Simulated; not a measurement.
# Fe2Pd3Au3: which magnetic order is lowest, part 2 of 2

Wanted: the moments of Fe2Pd3Au3 and the energy of each order that was tried.

Plane-wave spin-polarised DFT; first run at PBEsol; each input names its own settings.

So far, largest site moment (μB): step 2 (start 1: ferro ++) 3.24; step 3 (order 2, typed as antiferro +−) 3.27; step 4 (run 3 (antiferro q=(0,0,1/2) +−−+)) 3.28.

In doubt: couplings from runs with rigid moments are approximate, which bears on exchange couplings and what follows from them.

## (5) Order 4, typed as antiferro q=(0,1/2,1/2) +−+−

Level of this step: PBEsol; plane-wave spin-polarised DFT, collinear, default PAW files, self-consistent single point.

A self-consistent run from these starting moments shows which magnetic state they lead to.

This order needs a doubled cell of 16 atoms.

This run holds the same structure in another cell (b 3.989 → 7.977 Å, c 15.566 → 8.746 Å, α 90.0 → 62.9°).

input.yaml

```yaml
crystal:
  lattice:
    - [3.984691, 0.0, 0.0]
    - [0.0, 7.977126, 0.0]
    - [0.0, 3.988563, 7.783193]
  atoms:
    - { symbol: Fe, position: [0.0, 0.629303, 0.741394], spin: 2.8 }
    - { symbol: Fe, position: [0.0, 0.129303, 0.741394], spin: -2.8 }
    - { symbol: Fe, position: [0.0, 0.870697, 0.258606], spin: 2.8 }
    - { symbol: Fe, position: [0.0, 0.370697, 0.258606], spin: -2.8 }
    - { symbol: Pd, position: [0.5, 0.75, 0.5] }
    - { symbol: Pd, position: [0.5, 0.25, 0.5] }
    - { symbol: Pd, position: [0.0, 0.25, 0.0] }
    - { symbol: Pd, position: [0.0, 0.75, 0.0] }
    - { symbol: Pd, position: [0.0, 0.0, 0.5] }
    - { symbol: Pd, position: [0.0, 0.5, 0.5] }
    - { symbol: Au, position: [0.5, 0.876699, 0.746602] }
    - { symbol: Au, position: [0.5, 0.376699, 0.746602] }
    - { symbol: Au, position: [0.5, 0.123301, 0.253398] }
    - { symbol: Au, position: [0.5, 0.623301, 0.253398] }
    - { symbol: Au, position: [0.5, 0.0, 0.0] }
    - { symbol: Au, position: [0.5, 0.5, 0.0] }
magnetization:
  spin_polarized: true
kpoints:
  mp_grid: { grid: [9, 5, 5] }
hamiltonian:
  xc: pbesol
scf:
  occupations: { method: fermi_dirac, width: 0.15 }
  lower_state_search: "off"
checkpoint:
  write: ground.run
  compress: false
  write_wavefunctions: false
  write_every: 100000
```

Command:

```
dft run input.yaml --threads 4 --pin off --max-ram 8192MiB --backend cpu --events-out ev --progress --plain --runs-dir out
```

Numbers of over 12 decimals in the logs are rounded to 6 here.

Output:

```text
[...]
Crystal: 16 atoms, lattice volume = 247.400 Å³
Basis set: ecut = 420 eV, 4847 PW (Γ)
Bands: 181, of which v1, the nominal top of the filled ones, is band 143 counted from 1 (142 counted from 0)
Symmetry: 8 space group operations
[...]
k-points: 45 of 225
[...]
Starting moments: Σ|m| = 11.2 μB on 4 of 16 sites
[...]
Free energy (F): -137278.457016 eV
[...]
Internal energy: -137277.382628 eV  (E = F + TS)
E sigma→0 (E₀):  -137277.919822 eV
Entropy (-TS):   -1.074388 eV (-67.149 meV/atom)
Fermi energy:    19.107616 eV
[...]
[key lines of the parts left out:]
SCF converged after 18 iterations
Magnetization: 0.0000 μB (143.0000 up, 143.0000 down)
```

Run time: 61 s. Hardware: 4 threads of Arm Neoverse V1, shared host; peak memory 2.6 GiB.

The run ends antiferromagnetic, with moments up to 3.27 μB, 10.5 meV an atom below the first run in free energy.

## (6) Run 5 (antiferro q=(0,1/2,0) +−+−)

A self-consistent run from these starting moments shows which magnetic state they lead to.

This order needs a doubled cell of 16 atoms.

This run holds the same structure in another cell (c 8.746 → 7.783 Å, α 62.9 → 90.0°).

input.yaml

```yaml
crystal:
  lattice:
    - [3.984691, 0.0, 0.0]
    - [0.0, 7.977126, 0.0]
    - [0.0, 0.0, 7.783193]
  atoms:
    - { symbol: Fe, position: [0.0, 0.0, 0.741394], spin: 2.8 }
    - { symbol: Fe, position: [0.0, 0.5, 0.741394], spin: -2.8 }
    - { symbol: Fe, position: [0.0, 0.0, 0.258606], spin: 2.8 }
    - { symbol: Fe, position: [0.0, 0.5, 0.258606], spin: -2.8 }
    - { symbol: Pd, position: [0.5, 0.0, 0.5] }
    - { symbol: Pd, position: [0.5, 0.5, 0.5] }
    - { symbol: Pd, position: [0.0, 0.25, 0.0] }
    - { symbol: Pd, position: [0.0, 0.75, 0.0] }
    - { symbol: Pd, position: [0.0, 0.25, 0.5] }
    - { symbol: Pd, position: [0.0, 0.75, 0.5] }
    - { symbol: Au, position: [0.5, 0.25, 0.746602] }
    - { symbol: Au, position: [0.5, 0.75, 0.746602] }
    - { symbol: Au, position: [0.5, 0.25, 0.253398] }
    - { symbol: Au, position: [0.5, 0.75, 0.253398] }
    - { symbol: Au, position: [0.5, 0.0, 0.0] }
    - { symbol: Au, position: [0.5, 0.5, 0.0] }
magnetization:
  spin_polarized: true
kpoints:
  mp_grid: { grid: [10, 5, 6] }
hamiltonian:
  xc: pbesol
scf:
  occupations: { method: fermi_dirac, width: 0.15 }
  lower_state_search: "off"
checkpoint:
  write: ground.run
  compress: false
  write_wavefunctions: false
  write_every: 100000
```

Output:

```text
[...]
Crystal: 16 atoms, lattice volume = 247.400 Å³
Basis set: ecut = 420 eV, 4849 PW (Γ)
Bands: 181, of which v1, the nominal top of the filled ones, is band 143 counted from 1 (142 counted from 0)
Symmetry: 8 space group operations
[...]
k-points: 72 of 300
[...]
Starting moments: Σ|m| = 11.2 μB on 4 of 16 sites
[...]
Free energy (F): -137278.516794 eV
[...]
Internal energy: -137277.467730 eV  (E = F + TS)
E sigma→0 (E₀):  -137277.992262 eV
Entropy (-TS):   -1.049064 eV (-65.567 meV/atom)
Fermi energy:    19.115674 eV
[...]
[key lines of the parts left out:]
SCF converged after 18 iterations
Magnetization: 0.0000 μB (143.0000 up, 143.0000 down)
```

Wall time 95 s (4 threads); peak memory 3.6 GiB; 6.3 min of CPU time.

The run ends antiferromagnetic, with moments up to 3.27 μB, 14.3 meV an atom below the first run in free energy.

## (7) Energies of the orders

Lowest of the starts tried; no proof of the ground state. Ranking, by row:

```csv
typed order,final state,order kept,energy over the lowest (meV an atom),energy (meV a magnetic atom),largest moment (μB),net moment (μB a cell),atoms
antiferro +-,antiferromagnetic,yes,0,0,3.268,0,8
"antiferro q=(0,1/2,0) +-+-",antiferromagnetic,yes,2.127,8.507,3.267,0,16
"antiferro q=(0,1/2,1/2) +-+-",antiferromagnetic,yes,5.863,23.45,3.271,0,16
"antiferro q=(0,0,1/2) +--+",antiferromagnetic,yes,8.939,35.76,3.28,0,16
ferro ++,ferromagnetic,yes,16.4,65.59,3.237,7.577,8
```

## (8) Check by the couplings

Couplings from a run on the lowest state (rigid moments), for some of the shells:

| pair | distance (Å) | mean J (meV) | range within the shell (meV) |
| --- | --- | --- | --- |
| Fe–Fe | 3.76 | 1.79 | 0 |
| Fe–Fe | 3.98 | 0.343 | 0.10 |
| Fe–Fe | 4.03 | 0.393 | 0 |
| Fe–Fe | 5.48 | -4.77 | 0.56 |
| Fe–Fe | 5.64 | -1.85 | 0 |
| Fe–Fe | 5.66 | -3.81 | 1.7 |
| Fe–Fe | 6.78 | -0.537 | 0 |
| Fe–Fe | 6.93 | -0.892 | 0 |

With E = −Σ J e·e over ordered pairs, summed pair by pair out to 11.89 Å, the orders cost (meV a magnetic atom):

```
                 typed order  self-consistent  from the couplings
                antiferro +-              0.0                 0.0
  antiferro q=(0,1/2,0) +-+-              8.5                17.7
antiferro q=(0,1/2,1/2) +-+-             23.5                32.3
  antiferro q=(0,0,1/2) +--+             35.8                39.6
                    ferro ++             65.6                85.0
```

## (9) Results

```json
{"lowest state found": "antiferromagnetic (typed antiferro +−)", "largest site moment in that state": "3.27 μB", "net moment a cell in that state": "0 μB", "next state": "antiferromagnetic, 8.51 meV a magnetic atom higher"}
```

What this shows: Of the runs that finished, the antiferromagnetic state from the start «antiferro +−» lies lowest, with moments up to 3.27 μB, 8.5 meV a magnetic atom below the next, another antiferromagnetic state. The moments on Fe change by no more than 2 % between the orders, so they keep their size. The couplings rank the orders as the self-consistent runs do; the largest miss is 19.4 meV, on an order at 65.6 meV.

What this leaves open: The k meshes of the cells are not all equivalent, which blurs small differences. Only free energies at a smearing of 0.15 eV are compared; with states at the Fermi level the differences shift at zero width. Only the starts of this study were tried; further patterns, canted and longer-period orders are not in the ranking. The cell is a computed entry of a database, at its computed volume; whether it is the phase that this substance takes at low temperature was not checked, so the results belong to this structure alone. The program's own search for lower states was off in the run that this rests on.

[Logs and program files are shortened in this print: banners, set-up blocks, solver, clock and traceback lines can be left out without a mark of their own.]

[Logs are printed without paths, hosts, clocks, repeated set-up lines and the standing remarks that a program may print on its own settings, such as how far it seeks lower states.]

[Hosts, paths, dates, database ids (printed as entryN), source tags and the programs' standing remarks are cut or masked in the printed files.]

[Where a cell is said to come from a database of computed structures, the database is the Materials Project.]
